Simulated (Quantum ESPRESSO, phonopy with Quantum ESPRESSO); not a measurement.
# AlN (Fm-3m): linear response and finite displacements

Do displaced supercells give the phonons of AlN (Fm-3m) that linear response gives?

Calculated with Quantum ESPRESSO 7.5; DFT LDA, scalar-relativistic, plane waves, GBRV ultrasoft pseudopotentials.

Report form: the programs' logs are mostly left out.

## (1) Set-up

The structure is cubic, space group Fm-3m (No. 225). Conventional cell: a = 4.069 Å, b = 4.069 Å, c = 4.069 Å, α = 90.00°, β = 90.00°, γ = 90.00°. Al has 6 N at 2.03 Å nearest. Nearest to N lie 6 Al at 2.03 Å. Farther neighbours and most contacts between anions are not listed.

Structure file:

```cif
data_structure
_symmetry_space_group_name_H-M 'Fm-3m'
_symmetry_Int_Tables_number 225
_cell_length_a 4.0690
_cell_length_b 4.0690
_cell_length_c 4.0690
_cell_angle_alpha 90.000
_cell_angle_beta 90.000
_cell_angle_gamma 90.000
_cell_volume 67.37
loop_
_atom_site_label
_atom_site_type_symbol
_atom_site_symmetry_multiplicity
_atom_site_Wyckoff_symbol
_atom_site_fract_x
_atom_site_fract_y
_atom_site_fract_z
_atom_site_occupancy
Al1 Al 4 b 0.00000 0.50000 0.00000 1
N1 N 4 a 0.00000 0.00000 0.00000 1
```

## (2) A first look

A cheap run with smearing and empty bands tells whether the crystal has a gap, which decides between fixed occupations and smearing later on.

Input file probe.in:

```
&CONTROL
  calculation = 'scf'
  prefix      = 'x'
  outdir      = './tmp'
  pseudo_dir  = './pseudo'
  tprnfor     = .true.
  tstress     = .true.
  verbosity   = 'high'
/
&SYSTEM
  ibrav       = 2
  celldm(1)   = 7.68936363
  nat         = 2
  ntyp        = 2
  ecutwfc     = 45.0
  ecutrho     = 270.0
  occupations = 'smearing'
  smearing    = 'gaussian'
  degauss     = 0.01
/
&ELECTRONS
  conv_thr         = 1.0d-07
  mixing_beta      = 0.7
  electron_maxstep = 100
/
ATOMIC_SPECIES
 Al     26.9815  Al.upf
 N      14.0070  N.upf
ATOMIC_POSITIONS crystal
 Al     0.500000000   0.500000000   0.500000000
 N      0.000000000   0.000000000   0.000000000
K_POINTS automatic
 8 8 8 0 0 0
```

Command:

```
> OMP_NUM_THREADS=1 mpirun -n 2 pw.x -nk 2 -in probe.in > probe.out
```

Elapsed: 1.6 s, on 2 MPI ranks of Arm Neoverse V2, shared host; 3.1 s of CPU time.

Numbers from this step:

```
volume per atom   : 8.421 Å³
pressure          : -9.805 GPa
gap on the k-mesh : 4.209 eV
```

A gap of 4.2 eV opens on this mesh, so the crystal is taken as an insulator; the start stands at -9.8 GPa.

## (3) Relaxation

Frequencies change by per cents with a per cent of volume, so the structure is first brought to rest at this level of theory.

Input file relax.in:

```
&CONTROL
  calculation   = 'vc-relax'
  prefix        = 'x'
  outdir        = './tmp'
  pseudo_dir    = './pseudo'
  tprnfor       = .true.
  tstress       = .true.
  forc_conv_thr = 2.0d-05
  etot_conv_thr = 1.0d-07
  nstep         = 40
/
&SYSTEM
  ibrav       = 2
  celldm(1)   = 7.68936363
  nat         = 2
  ntyp        = 2
  ecutwfc     = 45.0
  ecutrho     = 270.0
  occupations = 'fixed'
  nbnd        = 6
/
&ELECTRONS
  conv_thr         = 1.0d-11
  mixing_beta      = 0.7
  electron_maxstep = 100
/
&IONS
/
&CELL
  press_conv_thr = 0.1
/
ATOMIC_SPECIES
 Al     26.9815  Al.upf
 N      14.0070  N.upf
ATOMIC_POSITIONS crystal
 Al     0.500000000   0.500000000   0.500000000
 N      0.000000000   0.000000000   0.000000000
K_POINTS automatic
 8 8 8 0 0 0
```

Command:

```
> OMP_NUM_THREADS=1 mpirun -n 2 pw.x -nk 2 -in relax.in > relax.out
```

Elapsed: 7 s, on 2 MPI ranks; 13 s of CPU time.

Step by step:

| step | energy less that of the first step (eV) | largest force (eV/Å) | pressure (GPa) | volume (Å³) |
| --- | --- | --- | --- | --- |
| 1 | 0.0000 | 0.0000 | -9.74 | 16.84 |
| 2 | -0.0177 | 0.0000 | 3.35 | 16.02 |
| 3 | -0.0198 | 0.0000 | -0.19 | 16.22 |
| 4 | -0.0198 | 0.0000 | 0.00 | 16.21 |
| 5 | -0.0198 | 0.0000 | 0.00 | 16.21 |
| 6 | -0.0195 | 0.0000 | 0.03 | 16.21 |

| conventional cell, symmetrised | before | after | change |
| --- | --- | --- | --- |
| a (Å) | 4.069 | 4.018 | -1.3 % |
| b (Å) | 4.069 | 4.018 | -1.3 % |
| c (Å) | 4.069 | 4.018 | -1.3 % |
| volume (Å³/atom) | 8.42 | 8.11 | -3.7 % |

The relaxed structure:

```
CELL_PARAMETERS angstrom
-2.00878 0.00000 2.00878
0.00000 2.00878 2.00878
-2.00878 2.00878 0.00000
ATOMIC_POSITIONS crystal
Al 0.50000 0.50000 0.50000
N 0.00000 0.00000 0.00000
```

The last row of the table of steps is pw.x's closing run on a basis chosen anew for the final cell, so its energy can jump.

This step gave:

```
volume per atom   : 8.106 Å³
pressure          : 0.033 GPa
gap on the k-mesh : 4.569 eV
```

The volume changes by -3.7 % from the cell with which this run began.

## (4) Ground state

The response is built on this ground state, so it is converged far tighter than an energy would need. With a gap, occupations are fixed, which also allows the response to an electric field.

Input file scf.in:

```
&CONTROL
  calculation = 'scf'
  prefix      = 'x'
  outdir      = './tmp'
  pseudo_dir  = './pseudo'
  tprnfor     = .true.
  tstress     = .true.
/
&SYSTEM
  ibrav       = 2
  celldm(1)   = 7.59208784
  nat         = 2
  ntyp        = 2
  ecutwfc     = 45.0
  ecutrho     = 270.0
  occupations = 'fixed'
  nbnd        = 6
/
&ELECTRONS
  conv_thr         = 1.0d-12
  mixing_beta      = 0.7
  electron_maxstep = 100
/
ATOMIC_SPECIES
 Al     26.9815  Al.upf
 N      14.0070  N.upf
ATOMIC_POSITIONS crystal
 Al     0.500000000   0.500000000   0.500000000
 N      0.000000000   0.000000000   0.000000000
K_POINTS automatic
 8 8 8 0 0 0
```

Command:

```
> OMP_NUM_THREADS=1 mpirun -n 2 pw.x -nk 2 -in scf.in > scf.out
```

Wall time 2 s (2 MPI ranks).

The cell stands at 0.033 GPa, close enough for phonons.

## (5) Phonons on a q mesh

Linear response treats each wavevector in the unit cell, with no supercell; the 2×2×2 mesh fixes the range of the force constants to be had.

Input file ph.in:

```
phonons
&INPUTPH
  prefix = 'x'
  outdir = './tmp'
  fildyn = 'x.dyn'
  tr2_ph = 1.0d-18
  epsil  = .true.
  ldisp  = .true.
  nq1    = 2
  nq2    = 2
  nq3    = 2
/
```

Command:

```
> OMP_NUM_THREADS=1 mpirun -n 2 ph.x -nk 2 -in ph.in > ph.out
```

It took 55 s on 2 MPI ranks; 96 s of CPU time.

Numbers from this step:

```
miss of the charge sum rule                                        : 0.01288 e
largest acoustic frequency at the zone centre before the sum rule  : -6.42 cm⁻¹
highest optical zone-centre mode (no LO-TO term)                   : 476.5 cm⁻¹
lowest optical zone-centre mode                                    : 476.5 cm⁻¹
mean high-frequency dielectric constant                            : 5.109
largest Born charge in size (third of the trace)                   : 2.973 e
lowest mode on the q mesh (acoustic ones at the zone centre apart) : 310.0 cm⁻¹
```

Frequencies (cm⁻¹) at each irreducible wavevector; negative means imaginary. Frequencies by wavevector:

| q (fractions) | star | mode 1 | mode 2 | mode 3 | mode 4 | mode 5 | mode 6 |
| --- | --- | --- | --- | --- | --- | --- | --- |
| 0 0 0 | 1 | -6.42 | -6.42 | -6.42 | 476.5 | 476.5 | 476.5 |
| 0 0 -0.5 | 4 | 310 | 310 | 458.4 | 458.4 | 685.8 | 761.7 |
| 0 -0.5 -0.5 | 3 | 332.5 | 332.5 | 475.7 | 579.4 | 579.4 | 728.8 |

Optical modes; normalised displacements of the dynamical-matrix file. Modes at Γ, with each element's share of the kinetic energy:

| mode | frequency (cm⁻¹) | symmetry | Al % | N % |
| --- | --- | --- | --- | --- |
| 1 | 476.5 | T1u | 34 | 66 |
| 2 | 476.5 | T1u | 34 | 66 |
| 3 | 476.5 | T1u | 34 | 66 |

Displacements in mode 2 (476.5 cm⁻¹), the largest set to 1:
```
Al1 -0.52  0.30  0.00
N2   1.00 -0.57  0.00
```

Born charge (rows field, columns displacement), before the sum rule (e), principal values of the symmetric part by kind of site:

| atom | atoms with these values | low | middle | high | mean |
| --- | --- | --- | --- | --- | --- |
| Al1 | 1 | 2.96 | 2.96 | 2.96 | 2.96 |
| N2 | 1 | -2.97 | -2.97 | -2.97 | -2.97 |

In full for Al1:

```
2.96 0.00 0.00
0.00 2.96 0.00
0.00 0.00 2.96
```

High-frequency dielectric tensor:

```
5.11 0.00 0.00
0.00 5.11 0.00
0.00 0.00 5.11
```

The acoustic modes at Γ come out as far as 6.4 cm⁻¹ from zero, where they should vanish, a small numerical error; the Born charges miss their sum rule by 0.013 e, which is good.

## (6) Force constants in real space

The dynamical matrices of the mesh are Fourier-transformed to force constants in real space, after the long-range dipole part is taken out.

Input file q2r.in:

```
&INPUT
  fildyn = 'x.dyn'
  zasr   = 'crystal'
  flfrc  = 'x.fc'
/
```

Command:

```
> q2r.x < q2r.in > q2r.out
```

Wall time 0.5 s (1 thread).

## (7) Interpolated phonon bands

From the force constants any wavevector is cheap; points of the mesh come back as solved, but for the sum rule and, in polar crystals, the LO-TO term at Γ; the rest is interpolation.

Input file matdyn.in:

```
&INPUT
  asr              = 'crystal'
  flfrc            = 'x.fc'
  flfrq            = 'x.freq'
  flvec            = 'x.modes'
  q_in_band_form   = .true.
  q_in_cryst_coord = .true.
/
8
  0.0000000   0.0000000   0.0000000  12  ! GAMMA
  0.0000000   0.5000000   0.5000000  12  ! X
  0.0000000   0.6250000   0.3750000   1  ! U
 -0.3750000   0.3750000   0.0000000  12  ! K
  0.0000000   0.0000000   0.0000000  12  ! GAMMA
  0.0000000   0.5000000   0.0000000  12  ! L
 -0.2500000   0.5000000   0.2500000  12  ! W
  0.0000000   0.5000000   0.5000000   1  ! X
```

Command:

```
> matdyn.x -in matdyn.in > matdyn.out
```

Wall time 0.5 s (1 thread).

Numbers from this step:

- lowest frequency on the path: 0 cm⁻¹

Matdyn.x, sum rule crystal. The phonon branches at the labelled points (cm⁻¹):

| point | branch 1 | branch 2 | branch 3 | branch 4 | branch 5 | branch 6 |
| --- | --- | --- | --- | --- | --- | --- |
| Γ | 0 | 0 | 0 | 476 | 476 | 891 |
| halfway | 274 | 274 | 418 | 522 | 522 | 785 |
| X | 332 | 332 | 476 | 579 | 579 | 729 |
| halfway | 325 | 377 | 473 | 571 | 594 | 714 |
| U | 308 | 461 | 470 | 546 | 630 | 676 |
| jump to K | 308 | 461 | 470 | 546 | 630 | 676 |
| halfway | 245 | 315 | 446 | 465 | 535 | 814 |
| Γ | 0 | 0 | 0 | 476 | 476 | 891 |
| halfway | 226 | 226 | 430 | 465 | 465 | 858 |
| L | 310 | 310 | 458 | 458 | 686 | 762 |
| halfway | 311 | 372 | 510 | 561 | 598 | 712 |
| W | 400 | 432 | 432 | 571 | 644 | 644 |
| halfway | 366 | 369 | 468 | 576 | 597 | 701 |
| X | 332 | 332 | 476 | 579 | 579 | 729 |

All branches are real along the path.

## (8) Density of states

Sums over the zone need many more wavevectors than were solved, so the interpolation is sampled on a dense mesh.

Input file matdyn.in:

```
&INPUT
  asr    = 'crystal'
  flfrc  = 'x.fc'
  dos    = .true.
  fldos  = 'x.dos'
  nk1    = 19
  nk2    = 19
  nk3    = 19
  deltaE = 1.0
/
```

Command:

```
> matdyn.x -in matdyn.in > matdyn.out
```

Elapsed: 13 s, on 1 thread.

Numbers from this step:

```
share of modes beyond 3i cm⁻¹ on the dense interpolated mesh : 0
```

The phonon density of states has structure finer than the step of the table below, so its rows give means over 20 cm⁻¹, whole bins alone (the curve runs from 0 to 890 cm⁻¹). Peaks (cm⁻¹: height): total 305.0: 0.0275, 485.0: 0.0256, 550.0: 0.0275, 725.0: 0.00898; Al 305.0: 0.0258, 485.0: 0.0118, 550.0: 0.0108; N 490.0: 0.0139, 550.0: 0.0167, 725.0: 0.00852.

Tetrahedra. Phonon density of states against wavenumber; means over each step; values in 1/cm⁻¹/cell:

| wavenumber (cm⁻¹) | total | Al | N |
| --- | --- | --- | --- |
| 20 | 6.3e-6 | 3.8e-6 | 0 |
| 40 | 2.2e-5 | 1.4e-5 | 8.7e-6 |
| 60 | 9.0e-5 | 6.1e-5 | 2.9e-5 |
| 80 | 1.7e-4 | 1.2e-4 | 5.9e-5 |
| 100 | 3.1e-4 | 2.1e-4 | 1.0e-4 |
| 120 | 4.7e-4 | 3.2e-4 | 1.5e-4 |
| 140 | 6.7e-4 | 4.6e-4 | 2.1e-4 |
| 160 | 9.6e-4 | 6.7e-4 | 2.9e-4 |
| 180 | 0.00128 | 9.2e-4 | 3.7e-4 |
| 200 | 0.00177 | 0.00129 | 4.7e-4 |
| 220 | 0.00237 | 0.00179 | 5.8e-4 |
| 240 | 0.00336 | 0.00265 | 7.1e-4 |
| 260 | 0.00504 | 0.00420 | 8.4e-4 |
| 280 | 0.00906 | 0.00808 | 9.8e-4 |
| 300 | 0.0196 | 0.0181 | 0.00143 |
| 320 | 0.0167 | 0.0153 | 0.00143 |
| 340 | 0.0124 | 0.0113 | 0.00110 |
| 360 | 0.00915 | 0.00832 | 8.3e-4 |
| 380 | 0.00776 | 0.00703 | 7.2e-4 |
| 400 | 0.00679 | 0.00613 | 6.7e-4 |
| 420 | 0.00598 | 0.00528 | 6.9e-4 |
| 440 | 0.00417 | 0.00281 | 0.00136 |
| 460 | 0.0131 | 0.00334 | 0.00972 |
| 480 | 0.0231 | 0.00989 | 0.0132 |
| 500 | 0.0207 | 0.00718 | 0.0135 |
| 520 | 0.0154 | 0.00467 | 0.0107 |
| 540 | 0.0175 | 0.00628 | 0.0112 |
| 560 | 0.0200 | 0.00608 | 0.0139 |
| 580 | 0.0113 | 0.00339 | 0.00788 |
| 600 | 0.0106 | 0.00340 | 0.00721 |
| 620 | 0.00689 | 0.00196 | 0.00494 |
| 640 | 0.00244 | 0.00124 | 0.00120 |
| 660 | 0.00276 | 7.6e-4 | 0.00199 |
| 680 | 0.00529 | 2.1e-4 | 0.00508 |
| 700 | 0.00707 | 1.6e-4 | 0.00691 |
| 720 | 0.00836 | 3.8e-4 | 0.00797 |
| 740 | 0.00616 | 6.4e-4 | 0.00552 |
| 760 | 0.00539 | 8.5e-4 | 0.00454 |
| 780 | 0.00418 | 9.2e-4 | 0.00325 |
| 800 | 0.00347 | 9.2e-4 | 0.00255 |
| 820 | 0.00294 | 8.7e-4 | 0.00207 |
| 840 | 0.00244 | 7.7e-4 | 0.00167 |
| 860 | 0.00187 | 6.2e-4 | 0.00126 |
| 880 | 9.9e-4 | 3.3e-4 | 6.6e-4 |

## (9) Zone-centre analysis

A rigid shift of the crystal must cost nothing, but grids and finite bases break this; the acoustic sum rule is imposed before the matrix is diagonalised again. With Born charges the intensities follow, and the static dielectric tensor.

Input file dynmat.in:

```
&INPUT
  fildyn = 'x.dyn1'
  asr    = 'simple'
  lperm  = .true.
/
```

Command:

```
> dynmat.x -in dynmat.in > dynmat.out
```

Run time: 0.48 s. Hardware: 1 thread.

Read from the output:

* mean static dielectric constant: 17.87

Zone-centre frequencies as printed; negative means imaginary. Modes:

| mode | frequency (cm⁻¹) |
| --- | --- |
| 1 | 0 |
| 2 | 0 |
| 3 | 0 |
| 4 | 476.5 |
| 5 | 476.5 |
| 6 | 476.5 |

Degenerate modes summed, no LO-TO term. Lines of the infrared spectrum (strongest = 100):

| position (cm⁻¹) | lines merged | label | IR intensity, relative |
| --- | --- | --- | --- |
| 477 | 3 | T1u | 100 |

Static dielectric tensor (ions relaxed, fixed cell):

```
17.87  0.00  0.00
 0.00 17.87  0.00
 0.00  0.00 17.87
```

The rule moves no optical mode by more than 0.1 cm⁻¹.

## (10) Sum rules set otherwise (asr no)

Without the rule the raw error of the acoustic modes shows.

Input file dynmat.in:

```
&INPUT
  fildyn = 'x.dyn1'
  asr    = 'no'
  lperm  = .true.
/
```

Command:

```
> dynmat.x -in dynmat.in > dynmat.out
```

Run time: 0.48 s. Hardware: 1 thread.

Numbers from this step:

```yaml
mean_static_dielectric_constant: 17.89
```

Zone-centre frequencies as printed; negative means imaginary. Modes:

| mode | frequency (cm⁻¹) |
| --- | --- |
| 1 | -6.42 |
| 2 | -6.42 |
| 3 | -6.42 |
| 4 | 476.5 |
| 5 | 476.5 |
| 6 | 476.5 |

Against the first rule no mode moves by more than 6.5 cm⁻¹.

## (11) Sum rules set otherwise: a sum rule for molecules or wires on a crystal

This rule also removes rotations, which suits wires and not a crystal; it is tried to see the harm.

Input file dynmat.in:

```
&INPUT
  fildyn = 'x.dyn1'
  asr    = 'one-dim'
  lperm  = .true.
/
```

Command:

```
> dynmat.x -in dynmat.in > dynmat.out
```

Elapsed: 0.49 s, on 1 thread.

The program raised no error, yet the settings are not those of a careful run.

The fault: a sum rule for molecules or wires on a crystal; 1 optical mode is projected out to zero frequency, as if it were a rotation, and the static dielectric tensor is spoilt.

For a crystal the rule has to be 'simple' or 'crystal'.

Zone-centre frequencies as printed; negative means imaginary. Modes:

| mode | frequency (cm⁻¹) |
| --- | --- |
| 1 | 0 |
| 2 | 0 |
| 3 | 0 |
| 4 | 0 |
| 5 | 476.5 |
| 6 | 476.5 |

## (12) The LO-TO splitting (1 0 0)

A longitudinal polar mode sets up a macroscopic field that stiffens it; the term hangs on the direction from which q goes to zero.

Input file dynmat.in:

```
&INPUT
  fildyn = 'x.dyn1'
  asr    = 'simple'
  q(1)   = 1.0
  q(2)   = 0.0
  q(3)   = 0.0
/
```

Command:

```
> dynmat.x -in dynmat.in > dynmat.out
```

Wall time 0.5 s (1 thread).

Numbers from this step:

```yaml
highest_mode_moved_by_the_lo_to_term: 891.1 cm⁻¹
```

Zone-centre frequencies as printed; negative means imaginary. Modes:

| mode | frequency (cm⁻¹) |
| --- | --- |
| 1 | 0 |
| 2 | 0 |
| 3 | 0 |
| 4 | 476.5 |
| 5 | 476.5 |
| 6 | 891.1 |

The field moves one mode, from 476 to 891 cm⁻¹; the others stay.

## (13) The dispersion under another sum rule (asr no)

The sum rule corrects the force constants themselves, so it can shift branches at any wavevector, low ones most.

Input file matdyn.in:

```
&INPUT
  asr              = 'no'
  flfrc            = 'x.fc'
  flfrq            = 'x.freq'
  flvec            = 'x.modes'
  q_in_band_form   = .true.
  q_in_cryst_coord = .true.
/
8
  0.0000000   0.0000000   0.0000000   8  ! GAMMA
  0.0000000   0.5000000   0.5000000   8  ! X
  0.0000000   0.6250000   0.3750000   1  ! U
 -0.3750000   0.3750000   0.0000000   8  ! K
  0.0000000   0.0000000   0.0000000   8  ! GAMMA
  0.0000000   0.5000000   0.0000000   8  ! L
 -0.2500000   0.5000000   0.2500000   8  ! W
  0.0000000   0.5000000   0.5000000   1  ! X
```

Command:

```
> matdyn.x -in matdyn.in > matdyn.out
```

It took 0.49 s on 1 thread.

Read from the output:

```yaml
lowest_frequency_on_the_path: -6.416 cm⁻¹
```

Matdyn.x, sum rule no. Phonon branches along the path, in cm⁻¹:

| point | branch 1 | branch 2 | branch 3 | branch 4 | branch 5 | branch 6 |
| --- | --- | --- | --- | --- | --- | --- |
| Γ | -6 | -6 | -6 | 476 | 476 | 891 |
| halfway | 274 | 274 | 418 | 522 | 522 | 785 |
| X | 332 | 332 | 476 | 579 | 579 | 729 |
| halfway | 325 | 377 | 473 | 571 | 594 | 714 |
| U | 308 | 461 | 470 | 546 | 630 | 676 |
| jump to K | 308 | 461 | 470 | 546 | 630 | 676 |
| halfway | 245 | 315 | 446 | 465 | 535 | 814 |
| Γ | -6 | -6 | -6 | 476 | 476 | 891 |
| halfway | 226 | 226 | 430 | 465 | 465 | 858 |
| L | 310 | 310 | 458 | 458 | 686 | 762 |
| halfway | 311 | 372 | 510 | 561 | 598 | 712 |
| W | 400 | 432 | 432 | 571 | 644 | 644 |
| halfway | 366 | 369 | 468 | 576 | 597 | 701 |
| X | 332 | 332 | 476 | 579 | 579 | 729 |

At the labelled points the branches move by no more than 6.5 cm⁻¹.

## (14) Forces on displaced supercells

Forces on all atoms of a supercell with one atom moved give a row of the force constants; symmetry keeps the number of cells small.

phonopy's generate_displacements, with the cell and distance of the script printed below, gave the displaced supercells; each was written as a pw.x input.

Input file disp-001.in:

```
&CONTROL
  calculation = 'scf'
  prefix      = 'x'
  outdir      = './tmp'
  pseudo_dir  = './pseudo'
  tprnfor     = .true.
/
&SYSTEM
  ibrav       = 0
  nat         = 16
  ntyp        = 2
  ecutwfc     = 45.0
  ecutrho     = 270.0
  occupations = 'fixed'
  nbnd        = 34
/
&ELECTRONS
  conv_thr         = 1.0d-10
  mixing_beta      = 0.7
  electron_maxstep = 100
/
ATOMIC_SPECIES
 Al     26.9815  Al.upf
 N      14.0070  N.upf
CELL_PARAMETERS angstrom
    -4.017559870    0.000000000    4.017559870
     0.000000000    4.017559870    4.017559870
    -4.017559870    4.017559870    0.000000000
ATOMIC_POSITIONS crystal
 Al     0.253520081   0.250000000   0.250000000
 Al     0.750000000   0.250000000   0.250000000
 Al     0.250000000   0.750000000   0.250000000
 Al     0.750000000   0.750000000   0.250000000
 Al     0.250000000   0.250000000   0.750000000
 Al     0.750000000   0.250000000   0.750000000
 Al     0.250000000   0.750000000   0.750000000
 Al     0.750000000   0.750000000   0.750000000
 N      0.000000000   0.000000000   0.000000000
 N      0.500000000   0.000000000   0.000000000
 N      0.000000000   0.500000000   0.000000000
 N      0.500000000   0.500000000   0.000000000
 N      0.000000000   0.000000000   0.500000000
 N      0.500000000   0.000000000   0.500000000
 N      0.000000000   0.500000000   0.500000000
 N      0.500000000   0.500000000   0.500000000
K_POINTS automatic
 4 4 4 0 0 0
```

Command:

```
> OMP_NUM_THREADS=1 pw.x -in disp-001.in > disp-001.out
```

Run time: 1.8 min. Hardware: 1 thread.

Read from the output:

- gap on the k-mesh: 4.568 eV

## (15) Displaced cells

disp-002.in, as its differences from disp-001.in of step 14:

```diff
@@ -29,3 +29,3 @@
 ATOMIC_POSITIONS crystal
- Al     0.253520081   0.250000000   0.250000000
+ Al     0.250000000   0.250000000   0.250000000
  Al     0.750000000   0.250000000   0.250000000
@@ -37,3 +37,3 @@
  Al     0.750000000   0.750000000   0.750000000
- N      0.000000000   0.000000000   0.000000000
+ N      0.003520081   0.000000000   0.000000000
  N      0.500000000   0.000000000   0.000000000
```

Command:

```
> OMP_NUM_THREADS=1 pw.x -in disp-002.in > disp-002.out
```

Run time: 2.5 min. Hardware: 1 thread.

Numbers from this step:

```
gap on the k-mesh : 4.569 eV
```

(Part 1 of 2 ends here.)

[Host names and launcher messages were left out of these logs when they were recorded.]

[Logs are printed without paths, hosts, clocks, repeated set-up lines and the standing remarks that a program may print on its own settings, such as how far it seeks lower states.]

[Hosts, paths, dates, database ids (printed as entryN), source tags and the programs' standing remarks are cut or masked in the printed files.]
